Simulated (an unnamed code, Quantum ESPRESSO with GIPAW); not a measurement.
## C2H3N: NMR parameters from first principles

Aim: the magnetic shielding tensor of every site in C2H3N and the field gradients at its nuclei.

Program: Quantum ESPRESSO with GIPAW 8.0dev (patched build). Level of theory: DFT, PBEsol, plane-wave PAW (pslibrary 1.0.0 recipes), scalar-relativistic, GIPAW; a patched development version of the program. Results are calculated unless marked as measured.

### Step 1. Set-up

Symmetry: P2_1/c, No. 14, monoclinic system. Conventional cell: a = 4.102 Å, b = 8.244 Å, c = 7.970 Å, α = 90.00°, β = 100.10°, γ = 90.00°. Nearest to N lie 1 C at 1.17 Å. C has 1 N at 1.17 Å and 1 C at 1.44 Å nearest. C has 3 H at 1.10 Å and 1 C at 1.44 Å nearest. Nearest to H lie 1 C at 1.10 Å. H has 1 C at 1.10 Å nearest. H has 1 C at 1.10 Å nearest. Farther neighbours and most contacts between anions are not listed.

The cell is an entry of the Crystallography Open Database; it need not be the form that is stable at ambient conditions.

This structure had its atoms relaxed beforehand (DFT, PBEsol, plane-wave PAW (pslibrary 1.0.0 recipes), Quantum ESPRESSO with GIPAW), starting from the database entry, since shieldings follow bond lengths closely.

### Step 2. Self-consistent run

GIPAW is a response on top of the ground state, so the wavefunctions come first. Their errors pass straight into the induced current, hence the tight threshold. No empty states are asked for: the response is solved without them. The mesh has a spacing of 0.41 Å⁻¹ at most. The PAW files were made with ld1.x from the pslibrary 1.0.0 recipes, with GIPAW reconstruction switched on.

File scf.in:

```
&control
  calculation = 'scf'
  prefix = 'x'
  outdir = './tmp/'
  pseudo_dir = './'
/
&system
  ibrav = 0
  nat = 24
  ntyp = 3
  ecutwfc = 55
  ecutrho = 340
  nbnd = 32
/
&electrons
  conv_thr = 1.0d-10
  mixing_beta = 0.7
  electron_maxstep = 100
/
ATOMIC_SPECIES
  N 14.007 N.pbesol-n-kjpaw_psl.1.0.0-gipaw.UPF
  C 12.011 C.pbesol-n-kjpaw_psl.1.0.0-gipaw.UPF
  H 1.008 H.pbesol-kjpaw_psl.1.0.0-gipaw.UPF
CELL_PARAMETERS angstrom
  4.10200000 0.00000000 0.00000000
  0.00000000 8.24400000 0.00000000
  -1.39767281 0.00000000 7.84649034
ATOMIC_POSITIONS crystal
  N 0.49215566 0.23817158 0.95221741
  N 0.50784434 0.73817158 0.54778259
  N 0.50784434 0.76182842 0.04778259
  N 0.49215566 0.26182842 0.45221741
  C 0.31361096 0.15365932 0.86139158
  C 0.68638904 0.65365932 0.63860842
  C 0.68638904 0.84634068 0.13860842
  C 0.31361096 0.34634068 0.36139158
  C 0.09399374 0.04856154 0.74947272
  C 0.90600626 0.54856154 0.75052728
  C 0.90600626 0.95143846 0.25052728
  C 0.09399374 0.45143846 0.24947272
  H 0.96587889 0.96641892 0.82553150
  H 0.03412111 0.46641892 0.67446850
  H 0.03412111 0.03358108 0.17446850
  H 0.96587889 0.53358108 0.32553150
  H 0.23604352 0.97423817 0.67239157
  H 0.76395648 0.47423817 0.82760843
  H 0.76395648 0.02576183 0.32760843
  H 0.23604352 0.52576183 0.17239157
  H 0.90791809 0.12052806 0.66357136
  H 0.09208191 0.62052806 0.83642864
  H 0.09208191 0.87947194 0.33642864
  H 0.90791809 0.37947194 0.16357136
K_POINTS automatic
  4 2 2 0 0 0
```

Launch:

```console
$ mpirun -np 4 pw.x -nk 4 -in scf.in > scf.out
```

The program printed:

```text
[...]
as large as its charge; the limit is 4.5
     Functions over the limit replaced by smooth ones with the moment of the charge, as mend_augmentation asks: 2
     This moves results (see INPUT_PW). Waves and levels in the save fit builds from 8.0dev_s219 on
     using ibrav=0 with symmetry is DISCOURAGED, use correct ibrav instead

     bravais-lattice index     =            0
     lattice parameter (alat)  =       7.7517  a.u.
     unit-cell volume          =    1790.6293 (a.u.)^3
     number of atoms/cell      =           24
     number of atomic types    =            3
     number of electrons       =        64.00
     number of Kohn-Sham states=           32
     kinetic-energy cutoff     =      55.0000  Ry
     charge density cutoff     =     340.0000  Ry
     scf convergence threshold =      1.0E-10
     mixing beta               =       0.7000
     number of iterations used =            8  plain     mixing
     Exchange-correlation= SLA-PW-PSX-PSC
                           (   1   4  10   8   0   0   0)
[...]
N                 5.00    14.00700     N ( 1.00)
     C                 4.00    12.01100     C ( 1.00)
     H                 1.00     1.00800     H ( 1.00)

      4 Sym. Ops., with inversion, found ( 2 have fractional translation)
[...]
number of k points=    12
[...]
Dense  grid:   189605 G-vectors     FFT dimensions: (  45,  96,  90)

     Smooth grid:    98659 G-vectors     FFT dimensions: (  40,  80,  72)

     Check: negative core charge=   -0.000008

     Initial potential from superposition of free atoms

     starting charge      63.9995, renormalised to      64.0000
     Starting wfcs are   60 randomized atomic wfcs

     Self-consistent Calculation

     iteration #  1     ecut=    55.00 Ry     beta= 0.70
     Davidson diagonalization with overlap
     ethr =  1.00E-02,  avg # of iterations =  2.0

     total energy              =    -269.16427667 Ry
     estimated scf accuracy    <       2.66067606 Ry

     iteration #  2     ecut=    55.00 Ry     beta= 0.70
     Davidson diagonalization with overlap
     ethr =  4.16E-03,  avg # of iterations =  2.1

     total energy              =    -269.76811139 Ry
     estimated scf accuracy    <       0.66345473 Ry

     iteration #  3     ecut=    55.00 Ry     beta= 0.70
     Davidson diagonalization with overlap
     ethr =  1.04E-03,  avg # of iterations =  2.0

     total energy              =    -269.85452084 Ry
     estimated scf accuracy    <       0.03440731 Ry

[...]
total energy              =    -269.87817331 Ry
[...]
iteration # 15     ecut=    55.00 Ry     beta= 0.70
     Davidson diagonalization with overlap
     ethr =  3.91E-12,  avg # of iterations =  1.0

     total energy              =    -269.87817331 Ry
     estimated scf accuracy    <          1.3E-09 Ry

     iteration # 16     ecut=    55.00 Ry     beta= 0.70
     Davidson diagonalization with overlap
     ethr =  1.96E-12,  avg # of iterations =  4.0

     End of self-consistent calculation
     [one-electron energies left out]

!    total energy              =    -269.87817331 Ry
     total all-electron energy =     -1057.367717 Ry
     estimated scf accuracy    <          1.9E-11 Ry

     The total energy is the sum of the following terms:
     one-electron contribution =    -111.70950824 Ry
     hartree contribution      =      75.79357152 Ry
     xc contribution           =     -66.60702572 Ry
     ewald contribution        =     -89.66168118 Ry
     one-center paw contrib.   =     -77.69352970 Ry

     convergence has been achieved in  16 iterations
[...]
JOB DONE.
```

Elapsed: 58 s, on 4 MPI ranks of Arm Neoverse V1, shared host; peak memory 0.9 GiB; 3.9 min of CPU time.

It converged in 16 cycles to an estimated accuracy of 2e-11 Ry, on 12 irreducible k-points.

### Step 3. Shieldings

The job finds the current that a weak uniform field induces (applied as a long wave, q_gipaw) and the field that this current makes at each nucleus. On atoms with p or d valence electrons much of the paramagnetic part arises close to the nucleus, where the PAW partial waves rebuild the true states. pawproj makes the reconstruction use the PAW data sets' own projectors.

File nmr.in:

```
&inputgipaw
  job = 'nmr'
  prefix = 'x'
  tmp_dir = './tmp/'
  restart_mode = 'from_scratch'
  verbosity = 'low'
  q_gipaw = 0.01
  spline_ps = .true.
  conv_threshold = 1.0d-11
  use_nmr_macroscopic_shape = .false.
  pawproj(1) = .true.
  pawproj(2) = .true.
  pawproj(3) = .true.
/
```

Launch:

```console
$ mpirun -np 4 gipaw.x -in nmr.in > nmr.out
```

The program printed:

```text
[banner, memory and clock lines left out]
[a note of our patched build left out]

     Parallelizing q-star over 1 images

     IMPORTANT: XC functional enforced from input :
     Exchange-correlation= PBESOL
                           (   1   4  10   8   0   0   0)
     Any further DFT definition will be discarded
     Please, verify this is what you really want

     In N.pbesol-n-kjpaw_psl.1.0.0-gipaw.UPF the largest augmentation function (projectors 1 and 4, L = 1) is 9.4 times
     as large as its charge; the limit is 4.5
     Functions over the limit replaced by smooth ones with the moment of the charge, as in the saved run: 2

     Check: negative core charge=   -0.000008
[...]
projs nearly linearly dependent: l=0  n1,n2= 1, 2  s=  0.99970544
[...]
alpha_pv=     29.8403 eV

     spline_ps is .false., expect some extrapolation errors

     q-space interpolation up to    66.00 Rydberg

     GIPAW job: nmr
     NMR macroscopic correction: no
[...]
Computing the magnetic susceptibility     isolve=0    ethr=  0.1000E-10
     Starting from scratch
     k-point #    1 of    12      pool #  1    cpu time:       0.9
[...]
End of magnetic susceptibility calculation

     f-sum rule (1st term):
           -62.8142          0.0000          0.0257
             0.0000        -62.8091          0.0000
             0.0258          0.0000        -62.8082

     f-sum rule (2nd term):
            -0.6748          0.0000         -0.0260
             0.0000         -0.6815          0.0000
            -0.0260          0.0000         -0.6829

     f-sum rule (should be   -63.4893):
           -63.4890          0.0000         -0.0004
             0.0000        -63.4906          0.0000
            -0.0002          0.0000        -63.4911

[... susceptibilities left out ...]
     Contributions to the NMR chemical shifts: -------------------------------

     Macroscopic shape contribution in ppm:                    0.00
             0.0000          0.0000          0.0000
             0.0000          0.0000          0.0000
             0.0000          0.0000          0.0000

     Core contribution in ppm:

     Atom  1  N   pos: (  0.167707  0.478666  1.821444)  core sigma:         235.22
     Atom  2  N   pos: (  0.321199  1.483541  1.047823)  core sigma:         235.22
     Atom  3  N   pos: (  0.491563  1.531086  0.091401)  core sigma:         235.22
     Atom  4  N   pos: (  0.338072  0.526210  0.865022)  core sigma:         235.22
     Atom  5  C   pos: (  0.020109  0.308817  1.647709)  core sigma:         199.99
     Atom  6  C   pos: (  0.468796  1.313693  1.221559)  core sigma:         199.99
     Atom  7  C   pos: (  0.639161  1.700934  0.265136)  core sigma:         199.99
     Atom  8  C   pos: (  0.190474  0.696059  0.691286)  core sigma:         199.99
     Atom  9  C   pos: ( -0.161374  0.097597  1.433625)  core sigma:         199.99
     Atom 10  C   pos: (  0.650279  1.102472  1.435642)  core sigma:         199.99
     Atom 11  C   pos: (  0.820644  1.912155  0.479220)  core sigma:         199.99
     Atom 12  C   pos: (  0.008991  0.907279  0.477203)  core sigma:         199.99
     Atom 13  H   pos: (  0.684596  1.942262  1.579114)  core sigma:           0.00
     Atom 14  H   pos: ( -0.195690  0.937386  1.290154)  core sigma:           0.00
     Atom 15  H   pos: ( -0.025325  0.067490  0.333731)  core sigma:           0.00
     Atom 16  H   pos: (  0.854961  1.072365  0.622691)  core sigma:           0.00
     Atom 17  H   pos: (  0.006940  1.957976  1.286181)  core sigma:           0.00
     Atom 18  H   pos: (  0.481966  0.953101  1.583087)  core sigma:           0.00
     Atom 19  H   pos: (  0.652331  0.051775  0.626664)  core sigma:           0.00
     Atom 20  H   pos: (  0.177305  1.056651  0.329758)  core sigma:           0.00
     Atom 21  H   pos: (  0.681820  0.242231  1.269309)  core sigma:           0.00
     Atom 22  H   pos: ( -0.192914  1.247107  1.599958)  core sigma:           0.00
     Atom 23  H   pos: ( -0.022549  1.767520  0.643536)  core sigma:           0.00
     Atom 24  H   pos: (  0.852184  0.762644  0.312887)  core sigma:           0.00

     Bare contribution in ppm:

     Atom  1  N   pos: (  0.167707  0.478666  1.821444)  bare sigma:         -49.73
[...]
Atom  2  N   pos: (  0.321199  1.483541  1.047823)  bare sigma:         -49.73
[...]
Atom  3  N   pos: (  0.491563  1.531086  0.091401)  bare sigma:         -49.73
[...]
Atom  4  N   pos: (  0.338072  0.526210  0.865022)  bare sigma:         -49.73
[...]
Atom  5  C   pos: (  0.020109  0.308817  1.647709)  bare sigma:         -53.83
[...]
Atom  6  C   pos: (  0.468796  1.313693  1.221559)  bare sigma:         -53.83
[...]
Atom  7  C   pos: (  0.639161  1.700934  0.265136)  bare sigma:         -53.83
[...]
Atom  8  C   pos: (  0.190474  0.696059  0.691286)  bare sigma:         -53.83
[...]
Atom  9  C   pos: ( -0.161374  0.097597  1.433625)  bare sigma:          11.57
[...]
Atom 10  C   pos: (  0.650279  1.102472  1.435642)  bare sigma:          11.57
[...]
Atom  5  C   pos: (  0.020109  0.308817  1.647709)  para_lq sigma:         -25.93
[...]
Atom  6  C   pos: (  0.468796  1.313693  1.221559)  para_lq sigma:         -25.93
[...]
Atom  7  C   pos: (  0.639161  1.700934  0.265136)  para_lq sigma:         -25.93
[...]
Atom  8  C   pos: (  0.190474  0.696059  0.691286)  para_lq sigma:         -25.93
[...]
Atom  9  C   pos: ( -0.161374  0.097597  1.433625)  para_lq sigma:         -24.95
[...]
Atom 10  C   pos: (  0.650279  1.102472  1.435642)  para_lq sigma:         -24.95
[...]
Atom 11  C   pos: (  0.820644  1.912155  0.479220)  para_lq sigma:         -24.95
[...]
Atom 12  C   pos: (  0.008991  0.907279  0.477203)  para_lq sigma:         -24.95
[...]
Atom 13  H   pos: (  0.684596  1.942262  1.579114)  para_lq sigma:           0.00
[...]
Atom 14  H   pos: ( -0.195690  0.937386  1.290154)  para_lq sigma:           0.00
[...]
Atom 15  H   pos: ( -0.025325  0.067490  0.333731)  para_lq sigma:           0.00
[...]
Atom 16  H   pos: (  0.854961  1.072365  0.622691)  para_lq sigma:           0.00
[...]
Atom 17  H   pos: (  0.006940  1.957976  1.286181)  para_lq sigma:           0.00
[...]
Atom 18  H   pos: (  0.481966  0.953101  1.583087)  para_lq sigma:           0.00
[...]
Atom 19  H   pos: (  0.652331  0.051775  0.626664)  para_lq sigma:           0.00
[...]
Atom 20  H   pos: (  0.177305  1.056651  0.329758)  para_lq sigma:           0.00
[...]
Atom 21  H   pos: (  0.681820  0.242231  1.269309)  para_lq sigma:           0.00
[...]
Atom 22  H   pos: ( -0.192914  1.247107  1.599958)  para_lq sigma:           0.00
[...]
Atom 23  H   pos: ( -0.022549  1.767520  0.643536)  para_lq sigma:           0.00
[...]
Atom 24  H   pos: (  0.852184  0.762644  0.312887)  para_lq sigma:           0.00
[...]
Total NMR chemical shifts in ppm: ---------------------------------------
     (adopting the Simpson convention for anisotropy and asymmetry)-----------

     Atom  1  N   pos: (  0.167707  0.478666  1.821444)  Total sigma:         -28.75
           -59.8836        148.3188        148.3000
           150.0570        -16.4652        174.4052
           150.6945        174.4765         -9.8889

     N       1    anisotropy:    476.78    eta:    0.0095
[...]
Atom  2  N   pos: (  0.321199  1.483541  1.047823)  Total sigma:         -28.75
[... its tensor is left out ...]
     Atom  3  N   pos: (  0.491563  1.531086  0.091401)  Total sigma:         -28.75
[... its tensor is left out ...]
     Atom  4  N   pos: (  0.338072  0.526210  0.865022)  Total sigma:         -28.75
[... its tensor is left out ...]
     Atom  5  C   pos: (  0.020109  0.308817  1.647709)  Total sigma:          37.11
            15.2248        109.7119        111.5851
           109.6526         46.1220        128.5182
           110.1675        127.1121         49.9722

     C       5    anisotropy:    350.81    eta:    0.0024
[...]
Atom  6  C   pos: (  0.468796  1.313693  1.221559)  Total sigma:          37.11
[... its tensor is left out ...]
     Atom  7  C   pos: (  0.639161  1.700934  0.265136)  Total sigma:          37.11
[... its tensor is left out ...]
     Atom  8  C   pos: (  0.190474  0.696059  0.691286)  Total sigma:          37.11
[... its tensor is left out ...]
     Atom  9  C   pos: ( -0.161374  0.097597  1.433625)  Total sigma:         167.10
           166.3450          7.2423          6.3412
             8.2559        168.0817          9.4209
             6.6764          8.0927        166.8775

     C       9    anisotropy:     23.19    eta:    0.1048
[...]
Atom 10  C   pos: (  0.650279  1.102472  1.435642)  Total sigma:         167.10
[... its tensor is left out ...]
     Atom 11  C   pos: (  0.820644  1.912155  0.479220)  Total sigma:         167.10
[... its tensor is left out ...]
     Atom 12  C   pos: (  0.008991  0.907279  0.477203)  Total sigma:         167.10
[... its tensor is left out ...]
     Atom 13  H   pos: (  0.684596  1.942262  1.579114)  Total sigma:          22.21
            22.7121          3.9857         -2.7117
             5.1578         23.0930         -1.0793
            -1.9126         -1.6875         20.8202

     H      13    anisotropy:      9.25    eta:    0.3393
[...]
Atom 14  H   pos: ( -0.195690  0.937386  1.290154)  Total sigma:          22.21
[... its tensor is left out ...]
     Atom 15  H   pos: ( -0.025325  0.067490  0.333731)  Total sigma:          22.21
[... its tensor is left out ...]
     Atom 16  H   pos: (  0.854961  1.072365  0.622691)  Total sigma:          22.21
[... its tensor is left out ...]
     Atom 17  H   pos: (  0.006940  1.957976  1.286181)  Total sigma:          21.64
            20.9712         -2.8052         -2.5329
            -2.3616         22.4352          6.1255
            -3.1573          4.2983         21.4987

     H      17    anisotropy:     11.08    eta:    0.3390
[...]
Atom 18  H   pos: (  0.481966  0.953101  1.583087)  Total sigma:          21.64
[... its tensor is left out ...]
     Atom 19  H   pos: (  0.652331  0.051775  0.626664)  Total sigma:          21.64
[... its tensor is left out ...]
     Atom 20  H   pos: (  0.177305  1.056651  0.329758)  Total sigma:          21.64
[... its tensor is left out ...]
     Atom 21  H   pos: (  0.681820  0.242231  1.269309)  Total sigma:          21.48
            21.8520         -3.2155          4.5535
            -1.6952         19.7848         -1.5938
             4.4742         -3.0532         22.8065

     H      21    anisotropy:     10.10    eta:    0.1219
[...]
Atom 22  H   pos: ( -0.192914  1.247107  1.599958)  Total sigma:          21.48
[... its tensor is left out ...]
     Atom 23  H   pos: ( -0.022549  1.767520  0.643536)  Total sigma:          21.48
[... its tensor is left out ...]
     Atom 24  H   pos: (  0.852184  0.762644  0.312887)  Total sigma:          21.48
[... its tensor is left out ...]
```

The job ended after 9.7 min (4 MPI ranks; peak memory 0.59 GiB; 39 min of CPU time).

The f-sum rule is met to 0.0018 of 63.5 (0.003 %). Converged shieldings require that this miss be small, but a small miss does not prove them. This build smooths some augmentation functions of the files as it reads them, which, it says, moves results; by how much was not measured here.

From the symmetric part of each tensor, with principal values σ11 ≤ σ22 ≤ σ33: σ_iso is their mean, the span is σ33 − σ11 and the skew 3(σ_iso − σ22)/span. (gipaw.x prints an anisotropy in another convention.)

```csv
site,atom no.,atoms in cell,σ_iso (ppm),span (ppm),skew
N,1,4,-28.7,478.3,0.99
C(1),5,4,37.1,351.1,1.00
C(2),9,4,167.1,24.0,0.87
H(1),13,4,22.21,10.30,0.59
H(2),17,4,21.64,12.33,0.59
H(3),21,4,21.48,10.51,0.84
```

The macroscopic shape term is switched off. For a spherical sample the valence susceptibility of this run would add about 6 ppm to every site, a rough estimate, since the susceptibility converges slowly and lacks part of the PAW terms. Differences within the crystal don't depend on it, but shieldings of different compounds can't be compared to better than a few ppm without it.

In this run the largest span is that of N (site symmetry 1), with principal values -189.2, -186.2 and 289.1 ppm. On N the most shielded direction lies along its short bond to C: a field along the bond can't mix the bonding orbital with those across it, so the paramagnetic term is smallest there.

(Part 1 of 2 ends here.)

[Banner, clock, file and message-heading lines were taken out of the pw.x and gipaw.x logs.]

[Logs are printed without paths, hosts, clocks, repeated set-up lines and the standing remarks that a program may print on its own settings, such as how far it seeks lower states.]

[Hosts, paths, dates, database ids (printed as entryN), source tags and the programs' standing remarks are cut or masked in the printed files.]

[Where no reference line passes its bar on scatter, no shift is given, so a measured shift of this compound may stand uncompared.]
